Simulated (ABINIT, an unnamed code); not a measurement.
# Excitons of NaHO (P4/nmm): kernels and approximations, part 2 of 3

Aim: follow the lowest exciton of NaHO (P4/nmm) as the mesh is refined.

ABINIT 10.8.3 and the unnamed code; LDA and many-body steps on it, plane waves. Known limits of the many-body steps: not at the basis limit; coarse k mesh; bindings not settled in the k mesh.

So far. Step 5 (Excitons): The lowest state lies at 4.528 eV, 1.730 eV under the direct gap. Step 6 (Triplet (no exchange term)): The lowest triplet lies at 4.445 eV; without spin-orbit coupling triplets are dark, so no spectrum is read.

## Step 7: Beyond Tamm-Dancoff

Level of this step: Bethe-Salpeter equation on LDA with a scissors shift, plane waves, norm-conserving pseudopotentials (ABINIT).

The input, run.abi:

```
acell 3*1.0 Angstrom
rprim 
  4.410346716200 0.000000000000 0.000000000000
  0.000000000000 4.410346716200 0.000000000000
  0.000000000000 0.000000000000 3.215392708200
ntypat 3
znucl 11 1 8
natom 6
typat 1 1 2 2 3 3
xred 
  0.000000000000 0.000000000000 0.000000000000
  0.500000000000 0.500000000000 0.000000000000
  0.000000000000 0.500000000000 0.535675870000
  0.500000000000 0.000000000000 0.464324130000
  0.000000000000 0.500000000000 0.235235840000
  0.500000000000 0.000000000000 0.764764160000
pp_dirpath "pseudos"
pseudos "Na.upf, H.upf, O.upf"
ecut 38
ngkpt 2 2 4
nshiftk 1
shiftk 0 0 0
kptopt 1
chksymbreak 0
istwfk *1
occopt 1
irdwfk 1
optdriver 99
bs_calctype 1
mbpt_sciss 3.017 eV
bs_loband 13
nband 18
bs_exchange_term 1
bs_coulomb_term 11
bs_coupling 1
bs_algorithm 1
bs_freq_mesh 0 10 0.1 eV
zcut 0.15 eV
ecuteps 3.6
ecutwfn 19
inclvkb 2
irdscr 1
indata_prefix "in"
outdata_prefix "out"
tmpdata_prefix "tmp"
```

The run is started by

```bash
> OMP_NUM_THREADS=1 mpirun -n 4 abinit run.abi > log
```

Numbers of over 12 decimals in the logs are rounded to 6 here.

Log:

```text
.Version 10.8.3 of ABINIT. v10.8.2 released Aug 2026.

 Symmetries : space group P4/n m m (#129); Bravais tP (primitive tetrag.)
[... echo of the input left out ...]
== DATASET  1 ==================================================================
-   mpi_nproc: 4, omp_nthreads: 1 (-1 if OMP is not activated)

--- !DatasetInfo
iteration_state: {dtset: 1, }
dimensions: {natom: 6, nkpt: 9, mband: 18, nsppol: 1, nspinor: 1, nspden: 1, mpw: 1696, }
cutoff_energies: {ecut:  19.0, pawecutdg:  -1.0, }
electrons: {nelect:   3.20000000E+01, charge:   0.00000000E+00, occopt:   1.00000000E+00, tsmear:   1.00000000E-02, }

 Exciton: Calculation of dielectric properties by solving the Bethe-Salpeter equation
 in frequency domain and reciprocal space on a transitions basis set.
 Based on a program developed by L. Reining, V. Olevano, F. Sottile,
 S. Albrecht, and G. Onida. Incorporated in ABINIT by M. Giantomassi.

.Using double precision arithmetic ; gwpc =  8

[... cell and pseudopotentials left out ...]
--------------------------------------------------------------------------------

 ==== K-mesh for the wavefunctions ====
 Number of points in the irreducible wedge :     9
[... list of points left out ...]
 Together with 16 symmetry operations and time-reversal symmetry
 yields    16 points in the full Brillouin Zone.

 ==== Q-mesh for the screening function ====
 Number of points in the irreducible wedge :     9
[... list of points left out ...]
 Together with 16 symmetry operations and time-reversal symmetry
 yields    16 points in the full Brillouin Zone.

 vcoul_init : cutoff-mode = AUXILIARY_FUNCTION
 q-points for optical limit:   1
     1)      0.000010    0.000020    0.000030
 setmesh: FFT mesh size selected  =    24x   24x   18
[...]
q = (  0.000000  0.000000  0.967059) [r.l.u.]
 q = (  1.326453  0.000000  0.000000) [r.l.u.]
 q = (  0.000000  1.326453  0.000000) [r.l.u.]
 q = (  0.000000  0.000000  0.967059) [r.l.u.]
 Number of electrons calculated from density =   31.9246; Expected =   32.0000
 average of density, n =  0.075640
 r_s =    1.4669
 omega_plasma =   26.5296 [eV]

. Writing resonant excitonic Hamiltonian on file out_BSR; file size=   0.00 [Gb].
. Writing coupling excitonic Hamiltonian on file out_BSC; file size=   0.00 [Gb].
. Direct diagonalization of the full excitonic Hamiltonian, Matrix size= 256
. Using LAPACK sequential version to solve FHv = ev with H positive definite.
 First excitonic eigenvalue:    4.53 [eV].
 Last  excitonic eigenvalue:   11.57 [eV].

 GW  direct gap       6.26  0.00 [eV]
 EXC direct gap       4.53  0.00 [eV]
 EXC binding energy   1.73  0.00 [eV]

 Excitonic eigenvalues up to the GW energy gap [eV]
129 (  4.53  0.00)
130 (  4.53  0.00)
131 (  5.69  0.00)
[...]
135 (  6.24  0.00)
136 (  6.24  0.00)

 Macroscopic dielectric function:
 omega [eV] <KS_RPA_nlf>  <GW_RPA_nlf>  <BSE>
   0.0000   1.7205   0.0000   1.4519   0.0000   1.6406  -0.0000
   0.1000   1.7209   0.0011   1.4519   0.0002   1.6408   0.0007
   0.2000   1.7219   0.0021   1.4521   0.0004   1.6414   0.0013
[...]
0.8000   1.7440   0.0093   1.4563   0.0017   1.6550   0.0056
   0.9000   1.7506   0.0107   1.4575   0.0019   1.6590   0.0064

 Writing KS-RPA macroscopic dielectric function without local fields to file: out_RPA_NLF_MDF
 Writing GW-RPA macroscopic dielectric function without local fields to file: out_GW_NLF_MDF
 Writing EXC Macroscopic dielectric function to file: out_EXC_MDF

== END DATASET(S) ==============================================================
================================================================================

 -outvars: echo values of variables after computation  --------
           etotal      0.0000000000E+00
            nband          18
             nkpt           9
          spgroup         129
 [... the other variables as echoed above ...]

 Calculation completed.
```

The job ended (4 MPI ranks of Intel Xeon 6975P-C (Granite Rapids), shared host).

Numbers from this step:

```
direct gap of the transition levels              : 6.258 eV
transitions in the window                        : 128
lowest state                                     : 4.53 eV
binding of the lowest state below the direct gap : 1.728 eV
Coulomb term of one mesh cell                    : 1.751 eV
```

The binding is 0.99 times the screened Coulomb term of one mesh cell (1.75 eV), so it is not shown settled.

The lowest state lies at 4.530 eV, 1.728 eV under the direct gap.

## Step 8: Dielectric constant by perturbation theory

This step: unnamed code; DFT, LDA, linear response to an electric field, plane waves, PAW.

The response to a uniform field gives ε∞, a yardstick for the screening that GW builds on its mesh.

The input, input.yaml:

```yaml
crystal:
  lattice:
    - [4.4103467162, 0.0, 0.0]
    - [0.0, 4.4103467162, 0.0]
    - [0.0, 0.0, 3.2153927082]
  atoms:
    - { symbol: Na, position: [0.0, 0.0, 0.0] }
    - { symbol: Na, position: [0.5, 0.5, 0.0] }
    - { symbol: H, position: [0.0, 0.5, 0.53567587] }
    - { symbol: H, position: [0.5, 0.0, 0.46432413] }
    - { symbol: O, position: [0.0, 0.5, 0.23523584] }
    - { symbol: O, position: [0.5, 0.0, 0.76476416] }
kpoints:
  mp_grid: { grid: [6, 6, 6] }
hamiltonian:
  xc: lda
scf:
  occupations: { method: fixed }
dielectric: {}
```

The run is started by

```bash
> dft run input.yaml --threads 4 --pin off --max-ram 7372MiB --backend cpu --events-out ev --progress --plain --runs-dir out
```

Log:

```text
Engine: dft, x86_64-unknown-linux-gnu
Pseudopotentials: kind: paw
Pseudopotential: Na, paw, valence charge 9, recommended cutoff 420 eV (normal), Na.paw
Pseudopotential: H, paw, valence charge 1, recommended cutoff 420 eV (normal), H.paw
Pseudopotential: O, paw, valence charge 6, recommended cutoff 420 eV (normal), O.paw
Functional definition: SPW92
  exchange = slater_x
  correlation = pw_c
[...]
site 2:
[...]
site 3:
[...]
site 4:
[...]
0.00000    0.00000   -1.26935
    site 5:
        -1.36440   -0.00000   -0.00000
         0.00000   -1.36440    0.00000
         0.00000    0.00000   -1.26935
  Z* charge neutrality: 3.809e-3 e pre-enforcement
  solved inside a basis spanned on kpoints, on 6×6×6 k-points, its susceptibility summed on 8×8×10: ε∞ is read to err by 5.1e-3, Z* by 1.1e-2 e (field_mesh: kpoints solves on kpoints); Z* is corrected for what the basis lacks
[key lines of the parts left out:]
SCF converged after 8 iterations
Free energy (F): -4077.905480 eV
Fermi energy:    1.528806 eV
```

Run time: 7.5 s. Hardware: 4 threads; peak memory 0.73 GiB; 27 s of CPU time.

The field response gives a mean ε∞ of 2.44, which the model screening below takes as its input.

## Step 9: Model screening

This step: ABINIT 10.8.3; Bethe-Salpeter equation on LDA with a scissors shift, plane waves, norm-conserving pseudopotentials.

Edit run.abi of step 7 so:

```diff
@@ -30,9 +30,9 @@
 mbpt_sciss 3.017 eV
-bs_loband 13
+bs_loband 11
 nband 18
 bs_exchange_term 1
-bs_coulomb_term 11
-bs_coupling 1
-bs_algorithm 1
-bs_freq_mesh 0 10 0.1 eV
+bs_coulomb_term 21
+bs_coupling 0
+bs_algorithm 2
+bs_freq_mesh 0 12 0.1 eV
 zcut 0.15 eV
@@ -41,3 +41,6 @@
 inclvkb 2
-irdscr 1
+mdf_epsinf 2.44
+irdden 1
+bs_haydock_niter 300
+bs_haydock_tol -0.02 0
 indata_prefix "in"
```

The run is started by

```bash
> OMP_NUM_THREADS=1 mpirun -n 4 abinit run.abi > log
```

Log:

```text
.Version 10.8.3 of ABINIT. v10.8.2 released Aug 2026.

 Symmetries : space group P4/n m m (#129); Bravais tP (primitive tetrag.)
[... echo of the input left out ...]
== DATASET  1 ==================================================================
-   mpi_nproc: 4, omp_nthreads: 1 (-1 if OMP is not activated)

--- !DatasetInfo
iteration_state: {dtset: 1, }
dimensions: {natom: 6, nkpt: 9, mband: 18, nsppol: 1, nspinor: 1, nspden: 1, mpw: 1696, }
cutoff_energies: {ecut:  19.0, pawecutdg:  -1.0, }
[...]
0.1000   1.9285   0.0011   1.6082   0.0002   1.8343   0.0007
   0.2000   1.9296   0.0023   1.6084   0.0005   1.8350   0.0014
[...]
0.8000   1.9533   0.0099   1.6132   0.0019   1.8491   0.0058
   0.9000   1.9603   0.0115   1.6146   0.0022   1.8532   0.0066

== END DATASET(S) ==============================================================
================================================================================

 -outvars: echo values of variables after computation  --------
           etotal      0.0000000000E+00
            nband          18
             nkpt           9
          spgroup         129
 [... the other variables as echoed above ...]

 Calculation completed.
```

This step gave:

| Property | Result |
| --- | --- |
| direct gap of the transition levels | 6.258 eV |
| transitions in the window | 192 |
| Coulomb term of one mesh cell | 1.676 eV |

Mean over the three Cartesian directions of q; broadening 0.15 eV; transition window only. Limits: finite bands, cutoff and mesh; coarse k mesh; exciton not shown settled in the k mesh. ε₂ against photon energy; read off at these points:

| photon energy (eV) | BSE | no electron-hole interaction | Kohn-Sham, no shift |
| --- | --- | --- | --- |
| 0.00 | 0 | 0 | 0 |
| 0.30 | 0.0021 | 7.3e-4 | 0.00347 |
| 0.60 | 0.00423 | 0.00147 | 0.00713 |
| 1.00 | 0.00743 | 0.00243 | 0.0131 |
| 1.30 | 0.0102 | 0.00323 | 0.0190 |
| 1.60 | 0.0135 | 0.00413 | 0.0273 |
| 1.90 | 0.0176 | 0.00513 | 0.0403 |
| 2.30 | 0.0251 | 0.00663 | 0.0760 |
| 2.60 | 0.0333 | 0.00793 | 0.149 |
| 2.90 | 0.0454 | 0.0095 | 0.431 |
| 3.20 | 0.0650 | 0.0114 | 2.36 |
| 3.50 | 0.101 | 0.0137 | 0.679 |
| 3.90 | 0.226 | 0.018 | 0.219 |
| 4.20 | 0.587 | 0.0225 | 0.261 |
| 4.50 | 3.06 | 0.0290 | 0.753 |
| 4.60 | 4.99 | 0.0319 | 1.37 |
| 4.80 | 2.16 | 0.0393 | 2.29 |
| 5.10 | 0.512 | 0.0569 | 0.463 |
| 5.50 | 0.255 | 0.115 | 0.249 |
| 5.80 | 0.344 | 0.268 | 0.474 |
| 6.10 | 1.30 | 1.22 | 1.06 |
| 6.20 | 2.14 | 2.22 | 1.17 |
| 6.40 | 1.06 | 1.37 | 1.15 |
| 6.80 | 0.325 | 0.258 | 0.804 |
| 7.10 | 0.607 | 0.224 | 1.03 |
| 7.40 | 1.15 | 0.442 | 1.76 |
| 7.70 | 1.83 | 2.22 | 2.25 |
| 8.00 | 0.537 | 0.791 | 2.23 |
| 8.40 | 0.914 | 0.253 | 0.667 |
| 8.70 | 0.954 | 0.325 | 1.29 |
| 9.00 | 1.66 | 1.06 | 2.39 |
| 9.30 | 1.50 | 1.25 | 1.15 |
| 9.60 | 2.14 | 0.679 | 0.490 |
| 9.70 | 2.29 | 0.672 | 0.373 |
| 10.00 | 1.85 | 0.746 | 0.260 |
| 10.30 | 0.675 | 2.13 | 0.269 |
| 10.60 | 0.699 | 1.98 | 0.880 |
| 10.90 | 0.534 | 2.52 | 0.657 |
| 11.30 | 0.318 | 0.801 | 0.222 |
| 11.60 | 0.166 | 0.830 | 0.273 |
| 11.90 | 0.227 | 2.58 | 0.457 |

## Step 10: Empty states on the mesh, 4×4×4 mesh, 34 bands

This step: DFT, LDA, plane waves, norm-conserving pseudopotentials.

Edit run.abi of step 9 so:

```diff
@@ -19,28 +19,15 @@
 ecut 38
-ngkpt 2 2 4
+ngkpt 4 4 4
 nshiftk 1
-shiftk 0 0 0
-kptopt 1
+shiftk 0.11 0.21 0.31
+kptopt 3
 chksymbreak 0
+iscf -2
+irdden 1
 istwfk *1
-occopt 1
-irdwfk 1
-optdriver 99
-bs_calctype 1
-mbpt_sciss 3.017 eV
-bs_loband 11
-nband 18
-bs_exchange_term 1
-bs_coulomb_term 21
-bs_coupling 0
-bs_algorithm 2
-bs_freq_mesh 0 12 0.1 eV
-zcut 0.15 eV
-ecuteps 3.6
-ecutwfn 19
-inclvkb 2
-mdf_epsinf 2.44
-irdden 1
-bs_haydock_niter 300
-bs_haydock_tol -0.02 0
+nband 34
+nbdbuf 4
+tolwfr 1e-09
+nstep 60
+prtvol 0
 indata_prefix "in"
```

Log:

```text
.Version 10.8.3 of ABINIT. v10.8.2 released Aug 2026.

 Symmetries : space group P4/n m m (#129); Bravais tP (primitive tetrag.)
[... echo of the input left out ...]
== DATASET  1 ==================================================================
-   mpi_nproc: 4, omp_nthreads: 1 (-1 if OMP is not activated)

--- !DatasetInfo
iteration_state: {dtset: 1, }
dimensions: {natom: 6, nkpt: 64, mband: 34, nsppol: 1, nspinor: 1, nspden: 1, mpw: 4756, }
cutoff_energies: {ecut:  38.0, pawecutdg:  -1.0, }
[...]
0.10377    0.25279    0.29189    0.40230    0.40481    0.41035    0.43004    0.55936
   0.56515    0.59253    0.69491    0.69797    0.72374    0.75464    0.80786    0.81208
   0.86657    0.87796
 prteigrs : prtvol=0 or 1, do not print more k-points.

== END DATASET(S) ==============================================================
================================================================================

 -outvars: echo values of variables after computation  --------
            nband          34
             nkpt          64
          spgroup         129
 [... the other variables as echoed above ...]

 Calculation completed.
```

Hardware: 4 MPI ranks.

This step gave:

```
gap                                                           : 3.440 eV
k of the valence top                                          : -0.4725, -0.4475, 0.0775
k of the conduction bottom                                    : 0.0275, 0.0525, 0.0775
least direct gap                                              : 3.481 eV
k points computed                                             : 64
lowest point of the top converged band, above the valence top : 19.39 eV
```

On this mesh the gap is 3.440 eV.

## Step 11: Denser, shifted k mesh (4×4×4)

This step: Bethe-Salpeter equation on LDA with a scissors shift, plane waves, norm-conserving pseudopotentials.

Edit run.abi of step 10 so:

```diff
@@ -24,10 +24,23 @@
 chksymbreak 0
-iscf -2
+istwfk *1
+occopt 1
+irdwfk 1
+optdriver 99
+bs_calctype 1
+mbpt_sciss 3.017 eV
+bs_loband 11
+nband 18
+bs_exchange_term 1
+bs_coulomb_term 21
+bs_coupling 0
+bs_algorithm 2
+bs_freq_mesh 0 12 0.1 eV
+zcut 0.15 eV
+ecuteps 3
+ecutwfn 19
+inclvkb 2
+mdf_epsinf 2.44
 irdden 1
-istwfk *1
-nband 34
-nbdbuf 4
-tolwfr 1e-09
-nstep 60
-prtvol 0
+bs_haydock_niter 300
+bs_haydock_tol -0.02 0
 indata_prefix "in"
```

Log:

```text
.Version 10.8.3 of ABINIT. v10.8.2 released Aug 2026.

 Symmetries : space group P4/n m m (#129); Bravais tP (primitive tetrag.)
[... echo of the input left out ...]
== DATASET  1 ==================================================================
-   mpi_nproc: 4, omp_nthreads: 1 (-1 if OMP is not activated)

--- !DatasetInfo
iteration_state: {dtset: 1, }
dimensions: {natom: 6, nkpt: 64, mband: 18, nsppol: 1, nspinor: 1, nspden: 1, mpw: 1691, }
cutoff_energies: {ecut:  19.0, pawecutdg:  -1.0, }
[...]
0.1000   1.7658   0.0007   1.5223   0.0002   1.7018   0.0005
   0.2000   1.7665   0.0013   1.5224   0.0003   1.7023   0.0009
[...]
0.8000   1.7801   0.0056   1.5260   0.0014   1.7117   0.0038
   0.9000   1.7841   0.0064   1.5270   0.0016   1.7145   0.0044

== END DATASET(S) ==============================================================
================================================================================

 -outvars: echo values of variables after computation  --------
           etotal      0.0000000000E+00
            nband          18
             nkpt          64
          spgroup         129
 [... the other variables as echoed above ...]

 Calculation completed.
```

The job ended (4 MPI ranks).

This step gave:

```
direct gap of the transition levels : 6.498 eV
transitions in the window           : 768
Coulomb term of one mesh cell       : 1.056 eV
```

## Step 12: Empty states on the mesh, 4×4×6 mesh, 34 bands

This step: DFT, LDA, plane waves, norm-conserving pseudopotentials.

Edit run.abi of step 11 so:

```diff
@@ -19,3 +19,3 @@
 ecut 38
-ngkpt 4 4 4
+ngkpt 4 4 6
 nshiftk 1
@@ -24,23 +24,10 @@
 chksymbreak 0
+iscf -2
+irdden 1
 istwfk *1
-occopt 1
-irdwfk 1
-optdriver 99
-bs_calctype 1
-mbpt_sciss 3.017 eV
-bs_loband 11
-nband 18
-bs_exchange_term 1
-bs_coulomb_term 21
-bs_coupling 0
-bs_algorithm 2
-bs_freq_mesh 0 12 0.1 eV
-zcut 0.15 eV
-ecuteps 3
-ecutwfn 19
-inclvkb 2
-mdf_epsinf 2.44
-irdden 1
-bs_haydock_niter 300
-bs_haydock_tol -0.02 0
+nband 34
+nbdbuf 4
+tolwfr 1e-09
+nstep 60
+prtvol 0
 indata_prefix "in"
```

Log:

```text
.Version 10.8.3 of ABINIT. v10.8.2 released Aug 2026.

 Symmetries : space group P4/n m m (#129); Bravais tP (primitive tetrag.)
[... echo of the input left out ...]
== DATASET  1 ==================================================================
-   mpi_nproc: 4, omp_nthreads: 1 (-1 if OMP is not activated)

--- !DatasetInfo
iteration_state: {dtset: 1, }
dimensions: {natom: 6, nkpt: 96, mband: 34, nsppol: 1, nspinor: 1, nspden: 1, mpw: 4761, }
cutoff_energies: {ecut:  38.0, pawecutdg:  -1.0, }
[...]
0.10025    0.24840    0.29023    0.40307    0.40545    0.40725    0.42842    0.56945
   0.57507    0.60183    0.69092    0.69410    0.71335    0.76898    0.79805    0.80252
   0.86960    0.88030
 prteigrs : prtvol=0 or 1, do not print more k-points.

== END DATASET(S) ==============================================================
================================================================================

 -outvars: echo values of variables after computation  --------
            nband          34
             nkpt          96
          spgroup         129
 [... the other variables as echoed above ...]

 Calculation completed.
```

The job ended (4 MPI ranks).

This step gave:

```yaml
gap: 3.341 eV
k_of_the_valence_top: -0.4725, -0.4475, 0.0517
k_of_the_conduction_bottom: 0.0275, 0.0525, 0.0517
least_direct_gap: 3.385 eV
k_points_computed: 96
lowest_point_of_the_top_converged_band_above_the_valence_top: 19.72 eV
```

On this mesh the gap is 3.341 eV.

## Step 13: Denser, shifted k mesh (4×4×6)

This step: Bethe-Salpeter equation on LDA with a scissors shift, plane waves, norm-conserving pseudopotentials.

Edit run.abi of step 12 so:

```diff
@@ -24,10 +24,23 @@
 chksymbreak 0
-iscf -2
+istwfk *1
+occopt 1
+irdwfk 1
+optdriver 99
+bs_calctype 1
+mbpt_sciss 3.017 eV
+bs_loband 11
+nband 18
+bs_exchange_term 1
+bs_coulomb_term 21
+bs_coupling 0
+bs_algorithm 2
+bs_freq_mesh 0 12 0.1 eV
+zcut 0.15 eV
+ecuteps 3
+ecutwfn 19
+inclvkb 2
+mdf_epsinf 2.44
 irdden 1
-istwfk *1
-nband 34
-nbdbuf 4
-tolwfr 1e-09
-nstep 60
-prtvol 0
+bs_haydock_niter 300
+bs_haydock_tol -0.02 0
 indata_prefix "in"
```

Log:

```text
.Version 10.8.3 of ABINIT. v10.8.2 released Aug 2026.

 Symmetries : space group P4/n m m (#129); Bravais tP (primitive tetrag.)
[... echo of the input left out ...]
== DATASET  1 ==================================================================
-   mpi_nproc: 4, omp_nthreads: 1 (-1 if OMP is not activated)

--- !DatasetInfo
iteration_state: {dtset: 1, }
dimensions: {natom: 6, nkpt: 96, mband: 18, nsppol: 1, nspinor: 1, nspden: 1, mpw: 1691, }
cutoff_energies: {ecut:  19.0, pawecutdg:  -1.0, }
[...]
0.1000   1.7701   0.0007   1.5249   0.0002   1.7073   0.0005
   0.2000   1.7708   0.0013   1.5251   0.0004   1.7077   0.0009
[...]
0.8000   1.7846   0.0057   1.5286   0.0014   1.7173   0.0039
   0.9000   1.7886   0.0065   1.5296   0.0016   1.7201   0.0044

== END DATASET(S) ==============================================================
================================================================================

 -outvars: echo values of variables after computation  --------
           etotal      0.0000000000E+00
            nband          18
             nkpt          96
          spgroup         129
 [... the other variables as echoed above ...]

 Calculation completed.
```

This step gave:

* direct gap of the transition levels: 6.402 eV
* transitions in the window: 1152
* Coulomb term of one mesh cell: 0.9226 eV

(Part 2 of 3 ends here.)

[Paths, hosts, dates, memory and timing lines, banners, echoed tables and standing remarks are left out of the program output.]

[Logs are printed without paths, hosts, clocks, repeated set-up lines and the standing remarks that a program may print on its own settings, such as how far it seeks lower states.]

[Runs of the session that timed out or met a known fault of the program may be left out.]

[Hosts, paths, dates, database ids (printed as entryN), source tags and the programs' standing remarks are cut or masked in the printed files.]

[G0W0 gaps are taken among the corrected bands and points alone; a level outside them can change the order at an edge.]

[Where the unnamed code stands beside ABINIT at settings called matched, ABINIT's density can come from a denser mesh and the files from another edition; pairs whose starting gaps differed by over 0.03 eV were left out, so agreement reads better than it is.]
